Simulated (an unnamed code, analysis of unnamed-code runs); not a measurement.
# An added hole started on O in MnSO4 (Cmcm), part 2 of 2

Question: does an added hole stay on the O atom where it is started in MnSO4 (Cmcm), and if so, how high is the barrier for a hop to another O site nearby? Model: a cell of 48 host atoms.

unnamed code; plane-wave PAW DFT, PBEsol+U; relaxation of all atoms of a supercell at fixed charge in a uniform background; PAW set soft_1.

So far. Step 2 (The cell without the carrier): The largest displacement from an ideal site is 0.042 Å.

## 3. The hole on the first site

The nearest neighbour or neighbours of the site start displaced and the site's starting moment is changed by the carrier's spin, since a carrier doesn't trap itself in the undistorted lattice.

Input file A.relax/input.yaml:

```yaml
crystal:
  lattice:
    - [0.0, 8.12012319, 6.84789516]
    - [5.27984312, -1.4e-07, 6.84789533]
    - [5.27984312, 8.12012333, -1.7e-07]
  atoms:
    - { symbol: Mn, position: [0.000129, -0.000307, -0.000205], spin: 5.0 }
    - { symbol: Mn, position: [0.000103, -0.000341, 0.499699], spin: 5.0 }
    - { symbol: Mn, position: [0.500183, 0.499604, -0.000308], spin: 5.0 }
    - { symbol: Mn, position: [0.500032, 0.499739, 0.499777], spin: 5.0 }
    - { symbol: Mn, position: [0.250165, 0.249643, 0.24967], spin: -5.0 }
    - { symbol: Mn, position: [0.25004, 0.249755, 0.749778], spin: -5.0 }
    - { symbol: Mn, position: [0.750024, 0.749761, 0.2498], spin: -5.0 }
    - { symbol: Mn, position: [0.750181, 0.749603, 0.749726], spin: -5.0 }
    - { symbol: S, position: [0.050351, 0.699514, 0.299838] }
    - { symbol: S, position: [0.050178, 0.699557, 0.799986] }
    - { symbol: S, position: [0.550254, 0.199549, 0.299905] }
    - { symbol: S, position: [0.544808, 0.18053, 0.818863] }
    - { symbol: S, position: [0.449882, 0.799837, 0.19961] }
    - { symbol: S, position: [0.449969, 0.799849, 0.699607] }
    - { symbol: S, position: [0.949839, 0.299884, 0.199669] }
    - { symbol: S, position: [0.950012, 0.299837, 0.699521] }
    - { symbol: O, position: [0.011303, 0.238457, 0.032199] }
    - { symbol: O, position: [0.011449, 0.238318, 0.532114] }
    - { symbol: O, position: [0.511436, 0.738293, 0.032157] }
    - { symbol: O, position: [0.511347, 0.738452, 0.53217] }
    - { symbol: O, position: [0.488711, 0.261059, 0.467374] }
    - { symbol: O, position: [0.488886, 0.260883, 0.967322] }
    - { symbol: O, position: [0.988913, 0.760903, 0.46731] }
    - { symbol: O, position: [0.988703, 0.761073, 0.967412] }
    - { symbol: O, position: [0.217765, 0.53202, 0.23836] }
    - { symbol: O, position: [0.217648, 0.532127, 0.738523] }
    - { symbol: O, position: [0.717712, 0.032109, 0.238478] }
    - { symbol: O, position: [0.717686, 0.032056, 0.738347] }
    - { symbol: O, position: [0.28246, 0.967318, 0.260991] }
    - { symbol: O, position: [0.282542, 0.967335, 0.76112] }
    - { symbol: O, position: [0.782407, 0.46736, 0.261145] }
    - { symbol: O, position: [0.782541, 0.467263, 0.760996] }
    - { symbol: O, position: [0.08776, 0.337768, 0.161724] }
    - { symbol: O, position: [0.087902, 0.337857, 0.661487] }
    - { symbol: O, position: [0.587769, 0.83777, 0.161687] }
    - { symbol: O, position: [0.587937, 0.83769, 0.661616] }
    - { symbol: O, position: [0.088352, 0.837426, 0.161976] }
    - { symbol: O, position: [0.088091, 0.837433, 0.662071] }
    - { symbol: O, position: [0.588239, 0.337415, 0.161995] }
    - { symbol: O, position: [0.588109, 0.337427, 0.662041], spin: 1.0 }
    - { symbol: O, position: [0.412421, 0.161538, 0.337808] }
    - { symbol: O, position: [0.412262, 0.161603, 0.83795] }
    - { symbol: O, position: [0.912427, 0.661675, 0.337736] }
    - { symbol: O, position: [0.912318, 0.661524, 0.83797] }
    - { symbol: O, position: [0.411821, 0.66203, 0.33758] }
    - { symbol: O, position: [0.412008, 0.661949, 0.837484] }
    - { symbol: O, position: [0.911838, 0.162009, 0.337558] }
    - { symbol: O, position: [0.912101, 0.161982, 0.837462] }
total_charge: 1
basis:
  ecutwfc: 420
  xc_grid: 2
hamiltonian:
  xc: pbesol
  hubbard:
    sites: [{ species: Mn, l: d, u_eff: 4.5 }, { species: O, l: p, u_eff: 5.0 }]
    projectors: ortho-atomic
  pseudopotentials: { kind: paw, paw: { folder: soft_1 }, xc_functional: pbe }
kpoints:
  mp_grid: { grid: [1, 1, 1] }
magnetization:
  spin_polarized: true
  initial_magnetization: 1
  spin_locking: { lock_magnetization: hard }
scf:
  occupations: { method: fermi_dirac, width: 0.01 }
  max_iter: 120
  lower_state_search: "off"
output:
  forces: true
relax:
  f_tol: 0.015
  max_steps: 70
  escape_saddle: false
checkpoint:
  write: "../A.relax.run"
  compress: false
  write_wavefunctions: true
  write_every: 100000
```

Launch:

```bash
dft run input.yaml --threads 4 --pin off --max-ram 9420MiB --backend cpu --events-out ev --progress --plain --runs-dir out
```

Numbers of over 12 decimals in the logs are rounded to 6 here.

The program printed:

```text
[...]
Crystal: 48 atoms, lattice volume = 587.179 Å³
Basis set: ecut = 420 eV, 11465 PW (Γ), exchange–correlation on 144×120×144 points (8 copies of the dense FFT grid, shifted against one another)
Bands: 228, of which v1, the nominal top of the filled ones, is band 180 counted from 1 (179 counted from 0)
Symmetry: 1 space group operations
[...]
k-points: 1
[...]
Starting moments: Σ|m| = 41 μB on 9 of 48 sites
[...]
SCF iter   1: F=—  HF=-55948.343071 eV  |F-HF|=—  |Δ(HF+E_count)|=         —  Δρ=1.39e-1 (↑1.25e-1 ↓1.39e-1)  dr2=4.45e2  dr2_m=1.33e1  M=1.000 μB ∫|m|=32.904 μB  β_m=0.30  ethr=3.10e-3  ⟨swp⟩=6.0  Hψ=1843  notcnv=0  defer=57
[...]
spin=Collinear: Kerker preconditioning applied to the charge; magnetization (m = ρ↑ − ρ↓) channel mixes plain (no charge-response kernel on spin).
SCF iter   2: F=—  HF=-55910.268682 eV  |F-HF|=—  |Δ(HF+E_count)|=    3.81e1  Δρ=4.96e-2 (↑4.80e-2 ↓4.96e-2)  dr2=6.73e1  dr2_m=1.25e0  M=1.000 μB ∫|m|=40.077 μB  β_m=0.34  ethr=3.10e-3  ⟨swp⟩=4.0  Hψ=1103  notcnv=0  defer=71
[...]
SCF iter  23: F=-55905.230582 eV  HF=-55905.230582 eV  |F-HF|=1.16e-7  |Δ(HF+E_count)|=   2.96e-7  Δρ=5.37e-6 (↑1.64e-6 ↓5.37e-6)  dr2=2.65e-7  dr2_m=3.36e-8  M=1.000 μB ∫|m|=40.086 μB  ethr=1.57e-9  ⟨swp⟩=5.0  Hψ=1400  notcnv=0
SCF 1 converged in 23 iterations: F = -55905.230582 eV  dr2 = 2.65e-7
[...]
relax step   1: F+E_penalty+E_count = -55905.23058201 eV  Δ(F+E_penalty+E_count) = +0.000e0 eV  max|allowed force component| = 5.471e0 eV/Å  Δτ_max = 0.0000 Å  (23 SCF iters, dr2 threshold 5.63e-6 eV, accepted)
[...]
relax step   2: F+E_penalty+E_count = -55905.60974008 eV  Δ(F+E_penalty+E_count) = -3.792e-1 eV  max|allowed force component| = 4.324e0 eV/Å  Δτ_max = 0.0611 Å  (12 SCF iters, dr2 threshold 1.00e-4 eV, accepted)
relax step   3: F+E_penalty+E_count = -55906.10807087 eV  Δ(F+E_penalty+E_count) = -4.983e-1 eV  max|allowed force component| = 4.031e0 eV/Å  Δτ_max = 0.0783 Å  (16 SCF iters, dr2 threshold 1.00e-4 eV, accepted)
relax step   4: F+E_penalty+E_count = -55904.85880348 eV  Δ(F+E_penalty+E_count) = +1.249e0 eV  max|allowed force component| = 1.647e1 eV/Å  Δτ_max = 0.1430 Å  (19 SCF iters, dr2 threshold 1.00e-4 eV, rejected (line search))
relax step   5: F+E_penalty+E_count = -55906.45109270 eV  Δ(F+E_penalty+E_count) = -3.430e-1 eV  max|allowed force component| = 1.329e0 eV/Å  Δτ_max = 0.0715 Å  (28 SCF iters, accepted)
relax step   6: F+E_penalty+E_count = -55906.58464436 eV  Δ(F+E_penalty+E_count) = -1.336e-1 eV  max|allowed force component| = 9.481e-1 eV/Å  Δτ_max = 0.0477 Å  (13 SCF iters, dr2 threshold 1.00e-4 eV, accepted)
relax step   7: F+E_penalty+E_count = -55906.55287914 eV  Δ(F+E_penalty+E_count) = +3.177e-2 eV  max|allowed force component| = 6.712e-1 eV/Å  Δτ_max = 0.0976 Å  (14 SCF iters, dr2 threshold 9.77e-5 eV, rejected (line search))
relax step   8: F+E_penalty+E_count = -55906.64188461 eV  Δ(F+E_penalty+E_count) = -5.724e-2 eV  max|allowed force component| = 2.471e-1 eV/Å  Δτ_max = 0.0483 Å  (22 SCF iters, accepted)
relax step   9: F+E_penalty+E_count = -55906.64811272 eV  Δ(F+E_penalty+E_count) = -6.228e-3 eV  max|allowed force component| = 7.087e-2 eV/Å  Δτ_max = 0.0284 Å  (17 SCF iters, dr2 threshold 4.15e-6 eV, accepted)
relax step  10: F+E_penalty+E_count = -55906.64962015 eV  Δ(F+E_penalty+E_count) = -1.507e-3 eV  max|allowed force component| = 5.057e-2 eV/Å  Δτ_max = 0.0106 Å  (14 SCF iters, dr2 threshold 3.41e-7 eV, accepted)
relax step  11: F+E_penalty+E_count = -55906.64872291 eV  Δ(F+E_penalty+E_count) = +8.972e-4 eV  max|allowed force component| = 1.057e-1 eV/Å  Δτ_max = 0.0081 Å  (19 SCF iters, rejected (line search))
relax step  12: F+E_penalty+E_count = -55906.65030959 eV  Δ(F+E_penalty+E_count) = -6.894e-4 eV  max|allowed force component| = 2.405e-2 eV/Å  Δτ_max = 0.0039 Å  (17 SCF iters, accepted)
SCF iter   1: F=—  HF=-55906.653338 eV  |F-HF|=—  |Δ(HF+E_count)|=         —  Δρ=5.24e-3 (↑4.58e-4 ↓5.24e-3)  dr2=2.04e-1  dr2_m=3.72e-2  M=1.000 μB ∫|m|=38.941 μB  β_m=0.30  ethr=1.27e-4  ⟨swp⟩=4.5  Hψ=893  notcnv=0  defer=76
[...]
SCF iter  17: F=-55906.650700 eV  HF=-55906.650700 eV  |F-HF|=5.24e-9  |Δ(HF+E_count)|=   1.00e-9  Δρ=9.35e-7 (↑6.92e-8 ↓9.35e-7)  dr2=6.83e-9  dr2_m=1.17e-9  M=1.000 μB ∫|m|=38.934 μB  ethr=2.79e-11  ⟨swp⟩=2.0  Hψ=800  notcnv=0
SCF 13 converged in 17 iterations: F = -55906.650700 eV  dr2 = 6.83e-9
relax step  13: F+E_penalty+E_count = -55906.65070016 eV  Δ(F+E_penalty+E_count) = -3.906e-4 eV  max|allowed force component| = 1.315e-2 eV/Å  Δτ_max = 0.0073 Å  (17 SCF iters, accepted)
NSCF: frozen V_eff on 1 k-points
[...]
SCF converged after 17 iterations
[...]
Magnetization: 1.0000 μB (180.0000 up, 179.0000 down)
Absolute magnetization: 38.9514 μB (∫|ρ↑−ρ↓|, with the PAW one-centre terms)
[...]
Per-site moments (μB) at R_I (Å): [(4.225664, 0.861110), (4.224460, 0.860718), (4.224415, 0.860700), [... 45 left out ...]
Free energy (F): -55906.650700 eV
[...]
Internal energy: -55906.636807 eV  (E = F + TS)
E sigma→0 (E₀):  -55906.643754 eV
Entropy (-TS):   -0.013893 eV (-0.289 meV/atom)
Fermi energy:    4.341827 (↑ 6.941547, ↓ 4.341827) eV
[...]
--- Forces (eV/Å), atoms counted from 1 ---
  atom   1  Mn     0.00009379    -0.00813217     0.00137807
  atom   2  Mn     0.00455587     0.00410732     0.00263988
  [... 1 atom left out ...]
  atom   4  Mn    -0.00007246    -0.00568745    -0.00717474
  [... 7 atoms left out ...]
  atom  12  S      0.00050134     0.00867880     0.00471886
  [... 2 atoms left out ...]
  atom  15  S     -0.00636562     0.00884734     0.01196215
  [... 2 atoms left out ...]
  atom  18  O      0.00072502     0.00013088     0.00133086
  [... 2 atoms left out ...]
  atom  21  O      0.00084077     0.00003515     0.00545030
  [... 6 atoms left out ...]
  atom  28  O      0.00035394    -0.00821236    -0.00554375
  [... 2 atoms left out ...]
  atom  31  O      0.00288191     0.00010994    -0.00029477
  [... 8 atoms left out ...]
  atom  40  O      0.00008417     0.00154679     0.01126145
  [... 6 atoms left out ...]
  atom  47  O     -0.00044730    -0.00310811    -0.00259263
  [... 1 atom left out ...]
  max |Σ_I F_I| component: 8.26e-6 eV/Å
--- Band table (eV) ---
[...]
Occupation matrices written to <dir>
--- Relaxed structure (13 steps of the walk, 10 accepted, 0 SCFs on fresh bases) ---
  F+E_penalty+E_count = -55906.65070016 eV   max|allowed force component| = 1.315e-2 eV/Å
  atoms:
    - { symbol: Mn, position: [6.841328128922436e-5, -0.000880, 0.000297] }
    - { symbol: Mn, position: [0.000212, -0.000979, 0.499868] }
    [... 1 atom left out ...]
    - { symbol: Mn, position: [0.500130, 0.499521, 0.499945] }
    [... 7 atoms left out ...]
    - { symbol: S, position: [0.546428, 0.199211, 0.800240] }
    [... 2 atoms left out ...]
    - { symbol: S, position: [0.953267, 0.299092, 0.200438] }
    [... 2 atoms left out ...]
    - { symbol: O, position: [0.016700, 0.239221, 0.531083] }
    [... 2 atoms left out ...]
    - { symbol: O, position: [0.483187, 0.259562, 0.469170] }
    [... 6 atoms left out ...]
    - { symbol: O, position: [0.712424, 0.030209, 0.740196] }
    [... 2 atoms left out ...]
    - { symbol: O, position: [0.787434, 0.468072, 0.260282] }
    [... 8 atoms left out ...]
    - { symbol: O, position: [0.586251, 0.336739, 0.662720] }
    [... 6 atoms left out ...]
    - { symbol: O, position: [0.913223, 0.161555, 0.337915] }
    [... 1 atom left out ...]
```

Wall time 4.9 min (4 threads of Arm Neoverse V2, shared host); peak memory 1.2 GiB.

Relaxation path:

```csv
step,energy less that of the first step (eV),largest force component (eV/Å)
1,0.0000,5.4709
2,-0.3792,4.3242
3,-0.8775,4.0307
4,0.3718,16.4664
5,-1.2205,1.3288
6,-1.3541,0.9481
7,-1.3223,0.6712
8,-1.4113,0.2471
9,-1.4175,0.0709
10,-1.4190,0.0506
11,-1.4181,0.1057
12,-1.4197,0.0241
13,-1.4201,0.0132
```

Relaxation steps 4, 7, 11 were tried and not accepted.

The atoms that moved most (Å):

```csv
atom,dx,dy,dz,length
S12,0.000,-0.138,0.139,0.196
O33,0.002,0.067,0.004,0.067
O36,-0.001,0.066,0.004,0.066
O34,0.001,0.065,0.006,0.066
O41,0.001,-0.062,-0.011,0.063
O44,-0.001,-0.063,-0.010,0.063
O42,-0.001,-0.059,-0.015,0.061
O35,0.000,0.058,0.009,0.059
```

The moves above count from the input, in which the site's nearest neighbours were already displaced; the distances below compare with the cell without the carrier.

Distances from O40 without and with the hole:

```csv
atom,without (Å),with (Å)
S12,1.45,1.45
Mn4,2.10,2.09
O28,2.39,2.39
O22,2.39,2.39
```

The largest changes of the moments are 0.20 μB on Mn5, 0.20 μB on Mn8 and 0.19 μB on Mn6. The carrier did not stay on the chosen site.

## 4. Summary of results

| Quantity | Value |
| --- | --- |
| carrier trapped on the chosen site | no |
| size of the moment change on that site | 0.00 μB |

**Reading.** With PBEsol+U (4.5, 5 eV) (Mn d 4.5 eV, O p 5.0 eV) the hole does not stay on the chosen O atom: it is spread over 6.9 atoms in effect, so no hop between such sites was computed. The magnetic order was assumed and need not be the ground state; parallel spins on neighbours help a carrier to spread. The search for lower electronic states was switched off. The largest change of moment is on Mn, not on O: at this level the hole prefers other orbitals than those of the trial site. Keep in mind: sampling at the zone centre alone can move energies of charged and open-shell states by tenths of an eV or more in cells of this size; the images are only 8.6 Å apart; gap and trapping depend on the U chosen (Mn d 4.5 eV, O p 5.0 eV).

[Logs are printed without paths, hosts, clocks, repeated set-up lines and the standing remarks that a program may print on its own settings, such as how far it seeks lower states.]

[Hosts, paths, dates, database ids (printed as entryN), source tags and the programs' standing remarks are cut or masked in the printed files.]
